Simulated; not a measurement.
**Collinear magnetic orders of CoTe2 (Mattagamite)**

A self-consistent run ends on one state, which hangs on the start. Several orders of CoTe2 (Mattagamite) are therefore started and their energies compared.

Calculated with an electronic-structure code; PBE with U = 3.5 eV on Co d; plane-wave spin-polarised DFT, collinear, default PAW files, self-consistent single point.

The database entry behind the starting cell is an old determination (1938), so it need not match the best structure at ambient conditions.

### Step 1. Starting point

The structure is orthorhombic, space group Pnnm (No. 58). Conventional cell: a = 5.301 Å, b = 6.298 Å, c = 3.882 Å, α = 90.00°, β = 90.00°, γ = 90.00°. Nearest to Co lie 6 Te at 2.55 to 2.60 Å. Nearest to Te lie 3 Co at 2.55 to 2.60 Å and 1 Te at 2.92 Å. Farther neighbours and most contacts between anions are not listed.

### Step 2. Run 1 (ferro ++)

The first start has every moment pointing the same way.

input.yaml

```yaml
crystal:
  lattice:
    - [5.301, 0.0, 0.0]
    - [0.0, 6.298, 0.0]
    - [0.0, 0.0, 3.882]
  atoms:
    - { symbol: Co, position: [0.0, 0.0, 0.0], spin: 3.0 }
    - { symbol: Co, position: [0.5, 0.5, 0.5], spin: 3.0 }
    - { symbol: Te, position: [0.22, 0.36, 0.0] }
    - { symbol: Te, position: [0.28, 0.86, 0.5] }
    - { symbol: Te, position: [0.78, 0.64, 0.0] }
    - { symbol: Te, position: [0.72, 0.14, 0.5] }
magnetization:
  spin_polarized: true
kpoints:
  mp_grid: { grid: [4, 4, 6] }
hamiltonian:
  xc: pbe
  hubbard: { sites: [{ species: Co, l: d, u_eff: 3.5 }] }
scf:
  occupations: { method: fermi_dirac, width: 0.1 }
checkpoint:
  write: ground.run
  compress: false
  write_wavefunctions: false
  write_every: 100000
```

Command:

```
> dft run input.yaml --threads 4 --pin off --max-ram 8192MiB --backend cpu --events-out ev --progress --plain --runs-dir out
```

Numbers of over 12 decimals in the logs are rounded to 6 here.

Output:

```text
Co: projections on atomic orbitals take those of the free atom [Ne] 3s2 3p6 3d7 4s2, of charge +0.00 (hamiltonian.pseudopotentials.projection_atoms); the dataset's partial waves leave at most 1.4e-6 of an orbital's norm unspanned inside its sphere
Te: projections on atomic orbitals take those of the free atom [Kr] 4d10 5s2 5p4, of charge +0.00 (hamiltonian.pseudopotentials.projection_atoms); the dataset's partial waves leave at most 7.8e-6 of an orbital's norm unspanned inside its sphere
Engine: dft, aarch64-unknown-linux-gnu
Pseudopotentials: kind: paw
Pseudopotential: Co, paw, valence charge 17, recommended cutoff 420 eV (normal), Co.paw
Pseudopotential: Te, paw, valence charge 16, recommended cutoff 420 eV (normal), Te.paw
Functional definition: PBE
  parameter kappa = 0.804
  parameter beta = 0.066725
  exchange = pbe_x(kappa = kappa, mu = beta*pi^2/3)
  correlation = pbe_c(beta = beta)
Crystal: 6 atoms, lattice volume = 129.603 Å³
Basis set: ecut = 420 eV, 2557 PW (Γ)
Bands: 63, of which v1, the nominal top of the filled ones, is band 49 counted from 1 (48 counted from 0)
Symmetry: 8 space group operations
Space group: Pnnm (ITA 58), of the structure as read, at distance tolerance 5.1e-5 Å
Magnetic group: BNS 58.393 (UNI 491), of the structure as read, at distance tolerance 5.1e-5 Å
k-points: 36 of 96
Non-local potential: Co, projectors of the file, l = 0: 3, l = 1: 2, l = 2: 3, l = 3: 1
Non-local potential: Te, projectors of the file, l = 0: 2, l = 1: 2, l = 2: 2, l = 3: 2
PAW form: soft (Blöchl's): semilocal exchange-correlation on the pseudo side does not see the compensation charge
PAW one-centre angular grid: Co, 590 points (default); XC on 64 Gauss nodes
PAW one-centre angular grid: Te, 590 points (default); XC on 64 Gauss nodes
Initial density: superposition of atomic densities (chi_scale 0.1, normalization cell)
Starting moments: Σ|m| = 6 μB on 2 of 6 sites
Initial wavefunctions: pseudopotential atomic-orbital guess
Functional: x = pbe(κ = 0.804, μ = 0.219515), c = pbe(β = 0.066725)
SCF iter   1: F=—  HF=-38170.151091 eV  |F-HF|=—  |Δ(HF+E_count)|=         —  Δρ=1.91e-1 (↑2.61e-2 ↓1.91e-1)  dr2=4.42e1  dr2_m=1.27e1  M=1.616 μB ∫|m|=2.140 μB  β_m=0.30  ethr=3.10e-3  ⟨swp⟩=7.2  Hψ=17976  notcnv=0  defer=48
preconditioner: auto → Kerker (q_TF=auto, 2.604 Å⁻¹)  [metal: Δε(μ)=0.020 eV  Ē_g=10.235 eV  σ=0.100 eV  W_gap=0.05  n_scr=42 (ndim 8)  ℏωp=21.1 eV  f_vac=0.000  D(μ)=2.69/eV (n_scr^D=14)]
spin=Collinear: Kerker preconditioning applied to the charge; magnetization (m = ρ↑ − ρ↓) channel mixes plain (no charge-response kernel on spin).
SCF iter   2: F=—  HF=-38168.547650 eV  |F-HF|=—  |Δ(HF+E_count)|=    1.60e0  Δρ=7.02e-2 (↑7.02e-2 ↓2.84e-2)  dr2=3.65e0  dr2_m=1.48e0  M=2.531 μB ∫|m|=3.701 μB  β_m=0.30  ethr=3.10e-3  ⟨swp⟩=3.1  Hψ=10207  notcnv=0  defer=261
SCF iter   3: F=—  HF=-38168.569708 eV  |F-HF|=—  |Δ(HF+E_count)|=   2.21e-2  Δρ=5.24e-2 (↑3.46e-2 ↓5.24e-2)  dr2=3.47e0  dr2_m=1.97e0  M=2.077 μB ∫|m|=3.080 μB  β_m=0.30  ethr=3.10e-3  ⟨swp⟩=2.1  Hψ=6995  notcnv=0  defer=246
SCF iter   4: F=—  HF=-38169.265677 eV  |F-HF|=—  |Δ(HF+E_count)|=   6.96e-1  Δρ=4.95e-2 (↑4.89e-2 ↓4.95e-2)  dr2=1.25e1  dr2_m=5.78e-2  M=2.863 μB ∫|m|=4.233 μB  β_m=1.00  ethr=3.10e-3  ⟨swp⟩=3.4  Hψ=7511  notcnv=0  defer=228
SCF iter   5: F=—  HF=-38168.515453 eV  |F-HF|=—  |Δ(HF+E_count)|=   7.50e-1  Δρ=2.24e-2 (↑2.16e-2 ↓2.24e-2)  dr2=6.84e-2  dr2_m=5.63e-1  M=2.058 μB ∫|m|=3.545 μB  β_m=0.30  ethr=3.10e-3  ⟨swp⟩=2.9  Hψ=6518  notcnv=0  defer=250
SCF iter   6: F=—  HF=-38168.742296 eV  |F-HF|=—  |Δ(HF+E_count)|=   2.27e-1  Δρ=1.75e-2 (↑1.63e-2 ↓1.75e-2)  dr2=8.60e-3  dr2_m=3.36e-1  M=2.039 μB ∫|m|=3.490 μB  β_m=0.30  ethr=6.98e-5  ⟨swp⟩=2.0  Hψ=9082  notcnv=0  defer=243
SCF iter   7: F=—  HF=-38168.884119 eV  |F-HF|=—  |Δ(HF+E_count)|=   1.42e-1  Δρ=1.94e-2 (↑9.65e-3 ↓1.94e-2)  dr2=9.36e-2  dr2_m=2.49e-1  M=2.030 μB ∫|m|=3.366 μB  β_m=0.30  ethr=8.78e-6  ⟨swp⟩=2.2  Hψ=7898  notcnv=0  defer=243
SCF iter   8: F=—  HF=-38168.993264 eV  |F-HF|=—  |Δ(HF+E_count)|=   1.09e-1  Δρ=1.63e-2 (↑7.25e-3 ↓1.63e-2)  dr2=8.97e-2  dr2_m=1.64e-1  M=2.024 μB ∫|m|=3.307 μB  β_m=0.30  ethr=8.78e-6  ⟨swp⟩=2.0  Hψ=8467  notcnv=0  defer=243
SCF iter   9: F=—  HF=-38169.051678 eV  |F-HF|=—  |Δ(HF+E_count)|=   5.84e-2  Δρ=1.23e-2 (↑6.20e-3 ↓1.23e-2)  dr2=4.29e-2  dr2_m=1.01e-1  M=2.021 μB ∫|m|=3.277 μB  β_m=0.30  ethr=8.78e-6  ⟨swp⟩=2.0  Hψ=6524  notcnv=0  defer=243
Mixer restart at iter 9: flushing history
spin-set hold released at iteration 9 (site moments contracting): the magnetisation degrees of freedom join the quasi-Newton model from the next iteration; the mixer history was flushed
[...]
SCF 1 converged in 19 iterations: F = -38169.146411 eV  dr2 = 6.93e-9
  greatest PAW one-centre occupation: 1.002 electrons in one spin orbital (limit 2), on the Co atom at site 0 (counted from 0), in its partial waves of l = 1
Symmetry: 1 space group operations
k-points: 52 of 96 (time reversal used)
[...]
preconditioner: auto → Kerker (q_TF=auto, 2.604 Å⁻¹)  [metal: Δε(μ)=0.017 eV  Ē_g=10.238 eV  σ=0.100 eV  W_gap=0.04  n_scr=42 (ndim 8)  ℏωp=21.1 eV  f_vac=0.000  D(μ)=2.70/eV (n_scr^D=14)]
spin=Collinear: Kerker preconditioning applied to the charge; magnetization (m = ρ↑ − ρ↓) channel mixes plain (no charge-response kernel on spin).
[...]
SCF iter  18: F=—  HF=-38168.896960 eV  |F-HF|=—  |Δ(HF+E_count)|=    5.33e0  Δρ=1.40e-2 (↑5.25e-3 ↓1.40e-2)  dr2=3.31e-1  dr2_m=2.73e-2  M=-0.049 μB ∫|m|=2.830 μB  β_m=0.88  ethr=5.10e-5  ⟨swp⟩=3.8  Hψ=15868  notcnv=0  defer=376
SCF iter  19: F=—  HF=-38169.254184 eV  |F-HF|=—  |Δ(HF+E_count)|=   3.57e-1  Δρ=3.65e-2 (↑3.65e-2 ↓3.18e-2)  dr2=4.51e0  dr2_m=1.20e-2  M=0.088 μB ∫|m|=2.970 μB  β_m=0.37  ethr=5.10e-5  ⟨swp⟩=3.5  Hψ=15645  notcnv=0  defer=313  recentre
SCF iter  20: F=—  HF=-38168.878678 eV  |F-HF|=—  |Δ(HF+E_count)|=   3.76e-1  Δρ=8.46e-3 (↑2.06e-3 ↓8.46e-3)  dr2=9.93e-2  dr2_m=1.43e-2  M=-0.035 μB ∫|m|=2.872 μB  β_m=0.48  ethr=5.10e-5  ⟨swp⟩=3.6  Hψ=14594  notcnv=0  defer=339
SCF iter  21: F=—  HF=-38168.882472 eV  |F-HF|=—  |Δ(HF+E_count)|=   3.79e-3  Δρ=5.33e-3 (↑5.17e-3 ↓5.33e-3)  dr2=9.24e-2  dr2_m=3.59e-3  M=-0.004 μB ∫|m|=2.901 μB  β_m=0.42  ethr=5.10e-5  ⟨swp⟩=2.0  Hψ=9971  notcnv=0  defer=294
SCF iter  22: F=—  HF=-38168.874761 eV  |F-HF|=—  |Δ(HF+E_count)|=   7.71e-3  Δρ=4.26e-4 (↑4.26e-4 ↓4.20e-4)  dr2=9.12e-5  dr2_m=1.80e-4  M=-0.007 μB ∫|m|=2.950 μB  β_m=0.58  ethr=5.10e-5  ⟨swp⟩=2.0  Hψ=8118  notcnv=0  defer=294
SCF iter  23: F=—  HF=-38168.875006 eV  |F-HF|=—  |Δ(HF+E_count)|=         —  Δρ=4.30e-4 (↑2.14e-4 ↓4.30e-4)  dr2=1.39e-4  dr2_m=1.03e-4  M=-0.009 μB ∫|m|=2.959 μB  ethr=9.31e-8  ⟨swp⟩=2.1  Hψ=11334  notcnv=0  defer=294
Mixer restart at iter 23: flushing history
SCF iter  24: F=—  HF=-38169.146411 eV  |F-HF|=—  |Δ(HF+E_count)|=         —  Δρ=8.32e-6 (↑6.90e-6 ↓8.32e-6)  dr2=2.35e-7  dr2_m=4.78e-9  M=2.012 μB ∫|m|=3.234 μB  β_m=0.58  ethr=8.20e-10  ⟨swp⟩=4.4  Hψ=18969  notcnv=0  defer=183
SCF iter  25: F=—  HF=-38169.146411 eV  |F-HF|=—  |Δ(HF+E_count)|=   7.69e-8  Δρ=1.58e-5 (↑1.50e-5 ↓1.58e-5)  dr2=9.15e-7  dr2_m=3.52e-9  M=2.012 μB ∫|m|=3.234 μB  β_m=0.41  ethr=2.39e-10  ⟨swp⟩=2.0  Hψ=12584  notcnv=0  defer=184  recentre
SCF iter  26: F=-38169.146411 eV  HF=-38169.146411 eV  |F-HF|=8.64e-9  |Δ(HF+E_count)|=   7.53e-8  Δρ=3.05e-6 (↑1.23e-6 ↓3.05e-6)  dr2=1.32e-8  dr2_m=2.76e-9  M=2.012 μB ∫|m|=3.234 μB  ethr=1.02e-10  ⟨swp⟩=2.0  Hψ=17873  notcnv=0
SCF 2 converged in 26 iterations: F = -38169.146411 eV  dr2 = 1.32e-8
an SCF from ferromagnetic starting moments (3.00, 3.00, 0.00, 0.00, 0.00, 0.00 Bohr magnetons, atom by atom) closed no lower than the state that the run had reached (+0.00 meV in free energy), which stands; the SCF set out from the atoms and, under a Hubbard term, can stand on another filling of the shells than the run's state, so that by this SCF it is not known whether that order lies lower
SCF converged after 19 iterations
Magnetization: 2.0122 μB (50.0061 up, 47.9939 down)
Absolute magnetization: 3.2425 μB (∫|ρ↑−ρ↓|, with the PAW one-centre terms)
Spin contamination: 0.4544 ħ² per cell (⟨S²⟩ above its minimum at these occupations)
Per-site moments (μB) at R_I (Å): [(1.273889, 1.051724), (1.273889, 1.051724), (-0.067254, 1.051724), (-0.067254, 1.051724), (-0.067254, 1.051724), (-0.067254, 1.051724)]
Free energy (F): -38169.146411 eV
Harris-Foulkes:  -38169.146411 eV  (|F-HF|=4.02e-9)
Internal energy: -38169.087422 eV  (E = F + TS)
E sigma→0 (E₀):  -38169.116916 eV
Entropy (-TS):   -0.058990 eV (-9.832 meV/atom)
Fermi energy:    13.350117 eV
--- Per-component energies (eV) ---
  E_band       = -1459.142989
  E_kinetic    = 1635.970504
  E_local      = -11633.065350  (includes V_loc(G=0)·N_el)
  E_nonlocal   = -312.892628
  E_hartree    = 6110.084870
  E_xc         = -816.349123
  E_vxc        = -828.802720  (∫ρ·V_xc dr)
  E_hubbard    = 3.235326  (on-site DFT+U / exact-exchange correction)
  E_vhub       = -21.520938  (the Hubbard potential's part of the band-sum identity)
  E_paw        = -21693.032659  (= ΣΔE_a)
  E_vpaw       = -2518.995705  (= ΣTr[D̂ρ^β])
  E_aug_tail   = -0.000612  (compensation charges beyond the density's cutoff)
  E_ewald      = -11463.037749
  E_smearing   = -0.058990  (= −TS)
  E_closure    = -0.000000  (closes the sum)
  Σ components = -38169.146411   (vs F -38169.146411, Δ=0.00e0)
Occupation matrices written to <dir>
```

Run time: 91 s. Hardware: 4 threads of Arm Neoverse V1, shared host; peak memory 1.2 GiB; 5.8 min of CPU time.

Site moment by atom:

```
atom  site moment (μB)
 Co1              1.27
 Co2              1.27
 Te3             -0.07
 Te4             -0.07
 Te5             -0.07
 Te6             -0.07
```

The run ends ferromagnetic, with moments up to 1.27 μB.

### Step 3. Run 2 (antiferro +−)

Now an order with opposed moments, at the same cutoff and smearing.

To compare like with like, the orbital state of the lowest run so far is carried over.

input.yaml

```yaml
crystal:
  lattice:
    - [5.301, 0.0, 0.0]
    - [0.0, 6.298, 0.0]
    - [0.0, 0.0, 3.882]
  atoms:
    - { symbol: Co, position: [0.0, 0.0, 0.0], spin: 3.0 }
    - { symbol: Co, position: [0.5, 0.5, 0.5], spin: -3.0 }
    - { symbol: Te, position: [0.22, 0.36, 0.0] }
    - { symbol: Te, position: [0.28, 0.86, 0.5] }
    - { symbol: Te, position: [0.78, 0.64, 0.0] }
    - { symbol: Te, position: [0.72, 0.14, 0.5] }
magnetization:
  spin_polarized: true
kpoints:
  mp_grid: { grid: [4, 4, 6] }
hamiltonian:
  xc: pbe
  hubbard:
    occupation_matrices:
      a0_more:
        matrix:
          - [0.9352, 0.0, 0.0, -0.026, 0.0367]
          - [0.0, 0.9062, 0.0276, 0.0, 0.0]
          - [0.0, 0.0276, 0.9373, 0.0, 0.0]
          - [-0.026, 0.0, 0.0, 0.936, 0.0243]
          - [0.0367, 0.0, 0.0, 0.0243, 0.9217]
      a0_less:
        matrix:
          - [0.8155, 0.0, 0.0, -0.1489, 0.2244]
          - [0.0, 0.405, 0.2747, 0.0, 0.0]
          - [0.0, 0.2747, 0.7744, 0.0, 0.0]
          - [-0.1489, 0.0, 0.0, 0.7626, 0.2189]
          - [0.2244, 0.0, 0.0, 0.2189, 0.6038]
      a1_more:
        matrix:
          - [0.9352, 0.0, 0.0, -0.026, -0.0367]
          - [0.0, 0.9062, -0.0276, 0.0, 0.0]
          - [0.0, -0.0276, 0.9373, 0.0, 0.0]
          - [-0.026, 0.0, 0.0, 0.936, -0.0243]
          - [-0.0367, 0.0, 0.0, -0.0243, 0.9217]
      a1_less:
        matrix:
          - [0.8155, 0.0, 0.0, -0.1489, -0.2244]
          - [0.0, 0.405, -0.2747, 0.0, 0.0]
          - [0.0, -0.2747, 0.7744, 0.0, 0.0]
          - [-0.1489, 0.0, 0.0, 0.7626, -0.2189]
          - [-0.2244, 0.0, 0.0, -0.2189, 0.6038]
    sites:
      - { site: 0, l: d, u_eff: 3.5, starting_ns: [{ spin: up, occupation_matrix: a0_more }, { spin: down, occupation_matrix: a0_less }] }
      - { site: 1, l: d, u_eff: 3.5, starting_ns: [{ spin: up, occupation_matrix: a1_less }, { spin: down, occupation_matrix: a1_more }] }
scf:
  occupations: { method: fermi_dirac, width: 0.1 }
  lower_state_search: "off"
checkpoint:
  write: ground.run
  compress: false
  write_wavefunctions: false
  write_every: 100000
```

Output:

```text
[...]
Crystal: 6 atoms, lattice volume = 129.603 Å³
Basis set: ecut = 420 eV, 2557 PW (Γ)
Bands: 63, of which v1, the nominal top of the filled ones, is band 49 counted from 1 (48 counted from 0)
Symmetry: 4 space group operations
[...]
k-points: 40 of 96
[...]
Starting moments: Σ|m| = 6 μB on 2 of 6 sites
Starting magnetic order: altermagnet, d-wave, planar spin-momentum locking; spin-degenerate planes through Γ normal to [0 1 0], [1 0 0] of the run's lattice
[...]
SCF iter   1: F=—  HF=-38172.759069 eV  |F-HF|=—  |Δ(HF+E_count)|=         —  Δρ=1.42e-1 (↑1.42e-1 ↓1.42e-1)  dr2=4.65e1  dr2_m=1.39e1  M=0.000 μB ∫|m|=2.025 μB  β_m=0.30  ethr=3.10e-3  ⟨swp⟩=6.6  Hψ=19617  notcnv=0  defer=138
[...]
SCF iter  18: F=-38168.875198 eV  HF=-38168.875198 eV  |F-HF|=8.34e-8  |Δ(HF+E_count)|=   1.72e-7  Δρ=5.04e-6 (↑5.01e-6 ↓5.04e-6)  dr2=9.42e-8  dr2_m=2.37e-9  M=0.000 μB ∫|m|=2.979 μB  ethr=6.55e-11  ⟨swp⟩=1.1  Hψ=14172  notcnv=0
SCF 1 converged in 18 iterations: F = -38168.875198 eV  dr2 = 9.42e-8
[...]
SCF converged after 18 iterations
Magnetization: 0.0000 μB (49.0000 up, 49.0000 down)
Absolute magnetization: 2.9901 μB (∫|ρ↑−ρ↓|, with the PAW one-centre terms)
[...]
Per-site moments (μB) at R_I (Å): [(1.226408, 1.051724), (-1.226428, 1.051724), (0.017872, 1.051724), (-0.017867, 1.051724), (0.017872, 1.051724), (-0.017867, 1.051724)]
Free energy (F): -38168.875198 eV
[...]
Internal energy: -38168.784325 eV  (E = F + TS)
E sigma→0 (E₀):  -38168.829761 eV
Entropy (-TS):   -0.090873 eV (-15.146 meV/atom)
Fermi energy:    13.383949 eV
[...]
--- Specified on-site occupations, and those of the state reported ---
  electrons in the specified blocks: 15.9954 specified, 16.0059 found
  site 0 (l=d) ↓: largest change of an orbital's occupation 0.0585; electrons 3.3613 specified, 3.3872 found; spectral distance 0.0575
  site 1 (l=d) ↑: largest change of an orbital's occupation 0.0585; electrons 3.3613 specified, 3.3872 found; spectral distance 0.0574
[...]
Occupation matrices written to <dir>
```

It took 20 s on 4 threads; peak memory 0.89 GiB; 78 s of CPU time.

Site moment by atom:

```
atom  site moment (μB)
 Co1              1.23
 Co2             -1.23
 Te3              0.02
 Te4             -0.02
 Te5              0.02
 Te6             -0.02
```

The run ends antiferromagnetic, with moments up to 1.23 μB, 45.2 meV an atom above the first run in free energy.

### Step 4. Run 3 (antiferro q=(1/2,1/2,0) +−+−)

Wavevectors q are in fractions of the reciprocal vectors of the first cell as typed.

To compare like with like, the orbital state of the lowest run so far is carried over.

This order needs a doubled cell of 12 atoms.

Edit input.yaml of step 3 so:

```diff
@@ -2,4 +2,4 @@
   lattice:
-    - [5.301, 0.0, 0.0]
-    - [0.0, 6.298, 0.0]
+    - [10.602, 0.0, 0.0]
+    - [5.301, 6.298, 0.0]
     - [0.0, 0.0, 3.882]
@@ -7,7 +7,13 @@
     - { symbol: Co, position: [0.0, 0.0, 0.0], spin: 3.0 }
+    - { symbol: Co, position: [0.5, 0.0, 0.0], spin: -3.0 }
+    - { symbol: Co, position: [0.0, 0.5, 0.5], spin: 3.0 }
     - { symbol: Co, position: [0.5, 0.5, 0.5], spin: -3.0 }
-    - { symbol: Te, position: [0.22, 0.36, 0.0] }
-    - { symbol: Te, position: [0.28, 0.86, 0.5] }
-    - { symbol: Te, position: [0.78, 0.64, 0.0] }
-    - { symbol: Te, position: [0.72, 0.14, 0.5] }
+    - { symbol: Te, position: [0.93, 0.36, 0.0] }
+    - { symbol: Te, position: [0.43, 0.36, 0.0] }
+    - { symbol: Te, position: [0.71, 0.86, 0.5] }
+    - { symbol: Te, position: [0.21, 0.86, 0.5] }
+    - { symbol: Te, position: [0.07, 0.64, 0.0] }
+    - { symbol: Te, position: [0.57, 0.64, 0.0] }
+    - { symbol: Te, position: [0.29, 0.14, 0.5] }
+    - { symbol: Te, position: [0.79, 0.14, 0.5] }
 magnetization:
@@ -15,3 +21,3 @@
 kpoints:
-  mp_grid: { grid: [4, 4, 6] }
+  mp_grid: { grid: [2, 4, 6] }
 hamiltonian:
@@ -50,3 +56,5 @@
       - { site: 0, l: d, u_eff: 3.5, starting_ns: [{ spin: up, occupation_matrix: a0_more }, { spin: down, occupation_matrix: a0_less }] }
-      - { site: 1, l: d, u_eff: 3.5, starting_ns: [{ spin: up, occupation_matrix: a1_less }, { spin: down, occupation_matrix: a1_more }] }
+      - { site: 1, l: d, u_eff: 3.5, starting_ns: [{ spin: up, occupation_matrix: a0_less }, { spin: down, occupation_matrix: a0_more }] }
+      - { site: 2, l: d, u_eff: 3.5, starting_ns: [{ spin: up, occupation_matrix: a1_more }, { spin: down, occupation_matrix: a1_less }] }
+      - { site: 3, l: d, u_eff: 3.5, starting_ns: [{ spin: up, occupation_matrix: a1_less }, { spin: down, occupation_matrix: a1_more }] }
 scf:
```

Output:

```text
[...]
Crystal: 12 atoms, lattice volume = 259.207 Å³
Basis set: ecut = 420 eV, 5101 PW (Γ)
Bands: 125, of which v1, the nominal top of the filled ones, is band 98 counted from 1 (97 counted from 0)
Symmetry: 4 space group operations
[...]
k-points: 24 of 48
[...]
Starting moments: Σ|m| = 12 μB on 4 of 12 sites
[...]
Free energy (F): -76337.850043 eV
[...]
Internal energy: -76337.650562 eV  (E = F + TS)
E sigma→0 (E₀):  -76337.750302 eV
Entropy (-TS):   -0.199481 eV (-16.623 meV/atom)
Fermi energy:    13.360526 eV
[...]
--- Specified on-site occupations, and those of the state reported ---
  electrons in the specified blocks: 31.9908 specified, 32.0043 found
[...]
Occupation matrices written to <dir>
[key lines of the parts left out:]
SCF converged after 19 iterations
Magnetization: 0.0000 μB (98.0000 up, 98.0000 down)
```

Elapsed: 33 s, on 4 threads; peak memory 1.8 GiB.

Site moment by atom:

```
atom  site moment (μB)
 Co1              1.29
 Co2             -1.29
 Co3              1.15
 Co4             -1.15
 Te5             -0.06
 Te6              0.06
 Te7              0.02
 Te8             -0.02
 Te9             -0.06
Te10              0.06
Te11              0.02
Te12             -0.02
```

The run ends antiferromagnetic, with moments up to 1.29 μB, 36.9 meV an atom above the first run in free energy.

[end of part 1 of 2]

[Logs and program files are shortened in this print: banners, set-up blocks, solver, clock and traceback lines can be left out without a mark of their own.]

[Logs are printed without paths, hosts, clocks, repeated set-up lines and the standing remarks that a program may print on its own settings, such as how far it seeks lower states.]

[Hosts, paths, dates, database ids (printed as entryN), source tags and the programs' standing remarks are cut or masked in the printed files.]

[Where a cell is said to come from a database of computed structures, the database is the Materials Project.]
